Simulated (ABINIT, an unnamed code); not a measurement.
# Converging GW for Sr2GaSbO6 (Fm-3m) in ABINIT

Aim: raise bands and screening cutoff together for Sr2GaSbO6 (Fm-3m) and follow gap and time.

Main program and level: ABINIT 10.8.3; LDA and many-body steps on it, plane waves.

## Step 1: The starting structure

The structure is cubic, space group Fm-3m (No. 225). Conventional cell: a = 7.977 Å, b = 7.977 Å, c = 7.977 Å, α = 90.00°, β = 90.00°, γ = 90.00°. Nearest to Sr lie 12 O at 2.82 Å. Nearest to Ga lie 6 O at 2.00 Å. Sb has 6 O at 1.99 Å nearest. Nearest to O lie 1 Sb at 1.99 Å and 1 Ga at 2.00 Å and 4 Sr at 2.82 Å. Farther neighbours and most contacts between anions are not listed.

Coordinates:

```cif
data_structure
_symmetry_space_group_name_H-M 'Fm-3m'
_symmetry_Int_Tables_number 225
_cell_length_a 7.9774
_cell_length_b 7.9774
_cell_length_c 7.9774
_cell_angle_alpha 90.000
_cell_angle_beta 90.000
_cell_angle_gamma 90.000
_cell_volume 507.68
loop_
_atom_site_label
_atom_site_type_symbol
_atom_site_symmetry_multiplicity
_atom_site_Wyckoff_symbol
_atom_site_fract_x
_atom_site_fract_y
_atom_site_fract_z
_atom_site_occupancy
Sr1 Sr 8 c 0.25000 0.75000 0.75000 1
Ga1 Ga 4 a 0.00000 0.00000 0.00000 1
Sb1 Sb 4 b 0.50000 0.00000 0.00000 1
O1 O 24 e 0.50000 0.24989 0.00000 1
```

The cell and positions are those that the Materials Project relaxed with its own functionals (PBE, PBE+U or r2SCAN), kept fixed. Spin-orbit coupling is left out unless a step names it.

## Step 2: Empty states on the mesh, 2×2×2 mesh, 280 bands

This step: ABINIT 10.8.3; DFT, LDA, plane waves, norm-conserving pseudopotentials.

The sums over transitions need many empty states on a uniform mesh; this step solves for them.

run.abi

```
acell 3*1.0 Angstrom
rprim 
  -0.000000000000 3.988719000000 3.988719000000
  3.988719000000 0.000000000000 3.988719000000
  3.988719000000 3.988719000000 0.000000000000
ntypat 4
znucl 38 31 51 8
natom 10
typat 1 1 2 3 4 4 4 4 4 4
xred 
  0.250000000000 0.250000000000 0.250000000000
  0.750000000000 0.750000000000 0.750000000000
  0.000000000000 0.000000000000 0.000000000000
  0.500000000000 0.500000000000 0.500000000000
  0.749888000000 0.250112000000 0.749888000000
  0.250112000000 0.250112000000 0.749888000000
  0.749888000000 0.749888000000 0.250112000000
  0.749888000000 0.250112000000 0.250112000000
  0.250112000000 0.749888000000 0.250112000000
  0.250112000000 0.749888000000 0.749888000000
pp_dirpath "pseudos"
pseudos "Sr.upf, Ga.upf, Sb.upf, O.upf"
ecut 45
ngkpt 2 2 2
nshiftk 1
shiftk 0 0 0
kptopt 1
chksymbreak 0
iscf -2
irdden 1
istwfk *1
nband 280
nbdbuf 24
tolwfr 1e-09
nstep 60
prtvol 0
indata_prefix "in"
outdata_prefix "out"
tmpdata_prefix "tmp"
```

Command:

```sh
OMP_NUM_THREADS=1 mpirun -n 4 abinit run.abi > log
```

Numbers of over 12 decimals in the logs are rounded to 6 here.

Log:

```text
.Version 10.8.3 of ABINIT. v10.8.2 released Aug 2026.

 Symmetries : space group Fm -3 m (#225); Bravais cF (face-center cubic)
[... echo of the input left out ...]
== DATASET  1 ==================================================================
-   mpi_nproc: 4, omp_nthreads: 1 (-1 if OMP is not activated)
-    --> not optimal distribution: autoparal keyword recommended in input file <--

--- !DatasetInfo
iteration_state: {dtset: 1, }
dimensions: {natom: 10, nkpt: 3, mband: 280, nsppol: 1, nspinor: 1, nspden: 1, mpw: 12390, }
cutoff_energies: {ecut:  45.0, pawecutdg:  -1.0, }
[...]
2.90731    2.90731    2.91959    2.94550    2.94550    2.94550    2.99902    2.99905
   2.99978    3.00590    3.00599    3.00719    3.01218    3.01224    3.01243    3.01984
 prteigrs : prtvol=0 or 1, do not print more k-points.

== END DATASET(S) ==============================================================
================================================================================

 -outvars: echo values of variables after computation  --------
            nband         280
             nkpt           3
          spgroup         225
 [... the other variables as echoed above ...]

 Calculation completed.
```

Wall time 8.2 min (4 MPI ranks of Arm Neoverse N1, shared host); peak memory 0.6 GiB.

This step gave:

```yaml
gap: 0.5595 eV
k_of_the_valence_top: 0, 0, 0
k_of_the_conduction_bottom: 0, 0, 0
least_direct_gap: 0.5595 eV
k_points_computed: 3
lowest_point_of_the_top_converged_band_above_the_valence_top: 71.4421 eV
```

On this mesh the gap is 0.559 eV.

The density comes from a self-consistent run that is not shown.

## Step 3: Screening, 2×2×2 mesh, 75 bands, screening to 62.6 eV

The RPA dielectric matrix is built and inverted for each q.

This step: RPA screening on LDA, plane waves, norm-conserving pseudopotentials.

run.abi: that of step 2 with these lines changed.

```diff
@@ -28,10 +28,11 @@
 chksymbreak 0
-iscf -2
-irdden 1
 istwfk *1
-nband 280
-nbdbuf 24
-tolwfr 1e-09
-nstep 60
-prtvol 0
+occopt 1
+irdwfk 1
+optdriver 3
+nband 75
+ecuteps 2.3
+inclvkb 2
+awtr 1
+symchi 1
 indata_prefix "in"
```

Log:

```text
.Version 10.8.3 of ABINIT. v10.8.2 released Aug 2026.

 Symmetries : space group Fm -3 m (#225); Bravais cF (face-center cubic)
[... echo of the input left out ...]
== DATASET  1 ==================================================================
-   mpi_nproc: 4, omp_nthreads: 1 (-1 if OMP is not activated)

--- !DatasetInfo
iteration_state: {dtset: 1, }
dimensions: {natom: 10, nkpt: 3, mband: 75, nsppol: 1, nspinor: 1, nspden: 1, mpw: 12390, }
cutoff_energies: {ecut:  45.0, pawecutdg:  -1.0, }
electrons: {nelect:   1.00000000E+02, charge:   0.00000000E+00, occopt:   1.00000000E+00, tsmear:   1.00000000E-02, }

 SCREENING: Calculation of the susceptibility and dielectric matrices

 Based on a program developped by R.W. Godby, V. Olevano, G. Onida, and L. Reining.
 Incorporated in ABINIT by V. Olevano, G.-M. Rignanese, and M. Torrent.
.Using double precision arithmetic ; gwpc =  8

[... cell and pseudopotentials left out ...]
--------------------------------------------------------------------------------

 ==== K-mesh for the wavefunctions ====
 Number of points in the irreducible wedge :     3
[... list of points left out ...]
 Together with 48 symmetry operations and time-reversal symmetry
 yields     8 points in the full Brillouin Zone.

 ==== Q-mesh for the screening function ====
 Number of points in the irreducible wedge :     3
[... list of points left out ...]
 Together with 48 symmetry operations and time-reversal symmetry
 yields     8 points in the full Brillouin Zone.

 setmesh: FFT mesh size selected  =    40x   40x   40
          total number of points  =        64000

 vcoul_init : cutoff-mode = AUXILIARY_FUNCTION
 q-points for optical limit:   1
     1)      0.000010    0.000020    0.000030

- screening: taking advantage of time-reversal symmetry
- Maximum band index for partially occupied states nbvw = 50
- Remaining bands to be divided among processors   nbcw = 25
- Number of bands treated by each node ~6

 Number of electrons calculated from density =  100.0000; Expected =  100.0000
 average of density, n =  0.116754
 r_s =    1.2692
 omega_plasma =   32.9604 [eV]

 calculating chi0 at frequencies [eV] :
  1    0.000000E+00    0.000000E+00
  2    0.000000E+00    3.296037E+01

--------------------------------------------------------------------------------
  q-point number  1        q = ( 0.000000, 0.000000, 0.000000) [r.l.u.]
--------------------------------------------------------------------------------
[... chi0 elements left out ...]
 For q-point:  0.000010 0.000020 0.000030
  dielectric constant =   9.4048
  dielectric constant without local fields =   9.7182

  Average fulfillment of the sum rule on Im[epsilon] for q-point    1 :     15.40  [%]
[... wings left out ...]
  q-point number  2        q = ( 0.500000, 0.000000, 0.000000) [r.l.u.]
--------------------------------------------------------------------------------
[... chi0 elements left out ...]
  Average fulfillment of the sum rule on Im[epsilon] for q-point    2 :     21.30  [%]

 [... 1 further q-points ...]
```

Wall time 55 s (4 MPI ranks); peak memory 2 GiB.

Numbers from this step:

```
ε∞ with local fields, on this mesh, along the program's q direction : 9.405
the same without local fields                                       : 9.718
plasma frequency                                                    : 32.96 eV
plane waves in the screening matrix                                 : 137
```

Local fields lower ε∞ by 3 %. On a Γ-centred mesh this coarse the value itself is usually too large, while a short band sum pulls it down.

## Step 4: 75 bands, 62.6 eV

The self-energy is evaluated for the states that the input lists, and the levels follow from it, in one-shot runs by the linearised quasiparticle equation.

This step: G0W0 on LDA, plane waves, norm-conserving pseudopotentials.

run.abi: that of step 3 with these lines changed.

```diff
@@ -31,8 +31,15 @@
 irdwfk 1
-optdriver 3
+optdriver 4
 nband 75
+gwcalctyp 0
+ecutsigx 45
+symsigma 1
+nkptgw 1
+kptgw 
+  0.0000000000 0.0000000000 0.0000000000
+bdgw 
+  48 53
 ecuteps 2.3
-inclvkb 2
-awtr 1
-symchi 1
+irdscr 1
+ppmodel 1
 indata_prefix "in"
```

Log:

```text
.Version 10.8.3 of ABINIT. v10.8.2 released Aug 2026.

 Symmetries : space group Fm -3 m (#225); Bravais cF (face-center cubic)
[... echo of the input left out ...]
== DATASET  1 ==================================================================
-   mpi_nproc: 4, omp_nthreads: 1 (-1 if OMP is not activated)

--- !DatasetInfo
iteration_state: {dtset: 1, }
dimensions: {natom: 10, nkpt: 3, mband: 75, nsppol: 1, nspinor: 1, nspden: 1, mpw: 12390, }
cutoff_energies: {ecut:  45.0, pawecutdg:  -1.0, }
electrons: {nelect:   1.00000000E+02, charge:   0.00000000E+00, occopt:   1.00000000E+00, tsmear:   1.00000000E-02, }

 SIGMA: Calculation of the GW corrections

 Based on a program developped by R.W. Godby, V. Olevano, G. Onida, and L. Reining.
 Incorporated in ABINIT by V. Olevano, G.-M. Rignanese, and M. Torrent.
.Using double precision arithmetic ; gwpc =  8

[... cell and pseudopotentials left out ...]
--------------------------------------------------------------------------------

 ==== K-mesh for the wavefunctions ====
 Number of points in the irreducible wedge :     3
[... list of points left out ...]
 Together with 48 symmetry operations and time-reversal symmetry
 yields     8 points in the full Brillouin Zone.

 ==== Q-mesh for screening function ====
 Number of points in the irreducible wedge :     3
[... list of points left out ...]
 Together with 48 symmetry operations and time-reversal symmetry
 yields     8 points in the full Brillouin Zone.

 vcoul_init : cutoff-mode = AUXILIARY_FUNCTION
 q-points for optical limit:   1
     1)      0.000010    0.000020    0.000030
 setmesh: FFT mesh size selected  =    72x   72x   72
          total number of points  =       373248

 Number of electrons calculated from density =  100.0000; Expected =  100.0000
 average of density, n =  0.116754
 r_s =    1.2692
 omega_plasma =   32.9604 [eV]

 === KS Band Gaps ===
  >>>> For spin  1
   Minimum direct gap =   0.5593 [eV], located at k-point      :   0.0000  0.0000  0.0000
   Fundamental gap    =   0.5593 [eV], Top of valence bands at :   0.0000  0.0000  0.0000
                                       Bottom of conduction at :   0.0000  0.0000  0.0000
 SIGMA fundamental parameters:
 PLASMON POLE MODEL  1
 number of plane-waves for SigmaX                12339
 number of plane-waves for SigmaC and W            137
 number of plane-waves for wavefunctions         12339
 number of bands                                    75
 number of independent spin polarizations            1
 number of spinorial components                      1
 number of k-points in IBZ                           3
 number of q-points in IBZ                           3
 number of symmetry operations                      48
 number of k-points in BZ                            8
 number of q-points in BZ                            8
 number of frequencies for dSigma/dE                 9
 frequency step for dSigma/dE [eV]                0.25
 number of omega for Sigma on real axis              0
 max omega for Sigma on real axis  [eV]           0.00
 zcut for avoiding poles [eV]                     0.10

 EPSILON^-1 parameters (SCR file):
 dimension of the eps^-1 matrix on file            137
 dimension of the eps^-1 matrix used               137
 number of plane-waves for wavefunctions         12339
 number of bands                                    75
 number of q-points in IBZ                           3
 number of frequencies                               2
 number of real frequencies                          1
 number of imag frequencies                          1

 matrix elements of self-energy operator (all in [eV])

 Perturbative Calculation

--- !SelfEnergy_ee
iteration_state: {dtset: 1, }
kpoint     : [   0.000,    0.000,    0.000, ]
spin       : 1
KS_gap     :    0.559
QP_gap     :    2.841
Delta_QP_KS:    2.282
data: !SigmaeeData |
     Band     E0 <VxcDFT>   SigX SigC(E0)      Z dSigC/dE  Sig(E)    E-E0       E
       48   6.461 -19.941 -25.149   5.342   0.774  -0.291 -19.837   0.103   6.564
       49   6.461 -19.941 -25.149   5.342   0.774  -0.291 -19.837   0.103   6.564
       50   6.461 -19.941 -25.149   5.342   0.774  -0.291 -19.837   0.103   6.564
       51   7.020 -17.718 -12.803  -2.070   0.838  -0.193 -15.332   2.385   9.405
       52  11.720 -10.800  -5.228  -2.662   0.862  -0.161  -8.293   2.507  14.227
       53  11.720 -10.800  -5.228  -2.662   0.862  -0.161  -8.293   2.507  14.227

== END DATASET(S) ==============================================================
================================================================================

 -outvars: echo values of variables after computation  --------
           etotal      0.0000000000E+00
            nband          75
             nkpt           3
          spgroup         225
 [... the other variables as echoed above ...]

 Calculation completed.
```

Wall time 14 s (4 MPI ranks); peak memory 2.1 GiB.

This step gave:

```
G0W0 gap on the points computed              : 2.841 eV
starting gap on the mesh                     : 0.5595 eV
k of the valence top                         : 0, 0, 0
k of the conduction bottom                   : 0, 0, 0
Z at the valence top                         : 0.774
Z at the conduction bottom                   : 0.838
least direct G0W0 gap on the computed points : 2.841 eV
```

The gap on the mesh goes from 0.56 eV to 2.84 eV, a correction of +2.28 eV.

## Step 5: Screening, 2×2×2 mesh, 134 bands, screening to 114.3 eV

This step: RPA screening on LDA, plane waves, norm-conserving pseudopotentials.

run.abi: that of step 4 with these lines changed.

```diff
@@ -31,15 +31,8 @@
 irdwfk 1
-optdriver 4
-nband 75
-gwcalctyp 0
-ecutsigx 45
-symsigma 1
-nkptgw 1
-kptgw 
-  0.0000000000 0.0000000000 0.0000000000
-bdgw 
-  48 53
-ecuteps 2.3
-irdscr 1
-ppmodel 1
+optdriver 3
+nband 134
+ecuteps 4.2
+inclvkb 2
+awtr 1
+symchi 1
 indata_prefix "in"
```

Log:

```text
.Version 10.8.3 of ABINIT. v10.8.2 released Aug 2026.

 Symmetries : space group Fm -3 m (#225); Bravais cF (face-center cubic)
[... echo of the input left out ...]
== DATASET  1 ==================================================================
-   mpi_nproc: 4, omp_nthreads: 1 (-1 if OMP is not activated)

--- !DatasetInfo
iteration_state: {dtset: 1, }
dimensions: {natom: 10, nkpt: 3, mband: 134, nsppol: 1, nspinor: 1, nspden: 1, mpw: 12390, }
cutoff_energies: {ecut:  45.0, pawecutdg:  -1.0, }
electrons: {nelect:   1.00000000E+02, charge:   0.00000000E+00, occopt:   1.00000000E+00, tsmear:   1.00000000E-02, }

 SCREENING: Calculation of the susceptibility and dielectric matrices

 Based on a program developped by R.W. Godby, V. Olevano, G. Onida, and L. Reining.
 Incorporated in ABINIT by V. Olevano, G.-M. Rignanese, and M. Torrent.
.Using double precision arithmetic ; gwpc =  8

[... cell and pseudopotentials left out ...]
--------------------------------------------------------------------------------

 ==== K-mesh for the wavefunctions ====
 Number of points in the irreducible wedge :     3
[... list of points left out ...]
 Together with 48 symmetry operations and time-reversal symmetry
 yields     8 points in the full Brillouin Zone.

 ==== Q-mesh for the screening function ====
 Number of points in the irreducible wedge :     3
[... list of points left out ...]
 Together with 48 symmetry operations and time-reversal symmetry
 yields     8 points in the full Brillouin Zone.

 setmesh: FFT mesh size selected  =    45x   45x   45
          total number of points  =        91125

 vcoul_init : cutoff-mode = AUXILIARY_FUNCTION
 q-points for optical limit:   1
     1)      0.000010    0.000020    0.000030

- screening: taking advantage of time-reversal symmetry
- Maximum band index for partially occupied states nbvw = 50
- Remaining bands to be divided among processors   nbcw = 84
- Number of bands treated by each node ~21

 Number of electrons calculated from density =  100.0000; Expected =  100.0000
 average of density, n =  0.116754
 r_s =    1.2692
 omega_plasma =   32.9604 [eV]

 calculating chi0 at frequencies [eV] :
  1    0.000000E+00    0.000000E+00
  2    0.000000E+00    3.296037E+01

--------------------------------------------------------------------------------
  q-point number  1        q = ( 0.000000, 0.000000, 0.000000) [r.l.u.]
--------------------------------------------------------------------------------
[... chi0 elements left out ...]
 For q-point:  0.000010 0.000020 0.000030
  dielectric constant =   9.4045
  dielectric constant without local fields =  10.0331

  Average fulfillment of the sum rule on Im[epsilon] for q-point    1 :     35.64  [%]
[... wings left out ...]
  q-point number  2        q = ( 0.500000, 0.000000, 0.000000) [r.l.u.]
--------------------------------------------------------------------------------
[... chi0 elements left out ...]
  Average fulfillment of the sum rule on Im[epsilon] for q-point    2 :     41.30  [%]

 [... 1 further q-points ...]
```

The job ended after 3.1 min (4 MPI ranks; peak memory 2.4 GiB).

This step gave:

| Item | Value |
| --- | --- |
| ε∞ with local fields, on this mesh, along the program's q direction | 9.405 |
| the same without local fields | 10.03 |
| plasma frequency | 32.96 eV |
| plane waves in the screening matrix | 339 |

[end of part 1 of 2]

[Paths, hosts, dates, memory and timing lines, banners, echoed tables and standing remarks are left out of the program output.]

[Logs are printed without paths, hosts, clocks, repeated set-up lines and the standing remarks that a program may print on its own settings, such as how far it seeks lower states.]

[Runs of the session that timed out or met a known fault of the program may be left out.]

[Hosts, paths, dates, database ids (printed as entryN), source tags and the programs' standing remarks are cut or masked in the printed files.]

[G0W0 gaps are taken among the corrected bands and points alone; a level outside them can change the order at an edge.]

[Where the unnamed code stands beside ABINIT at settings called matched, ABINIT's density can come from a denser mesh and the files from another edition; pairs whose starting gaps differed by over 0.03 eV were left out, so agreement reads better than it is.]
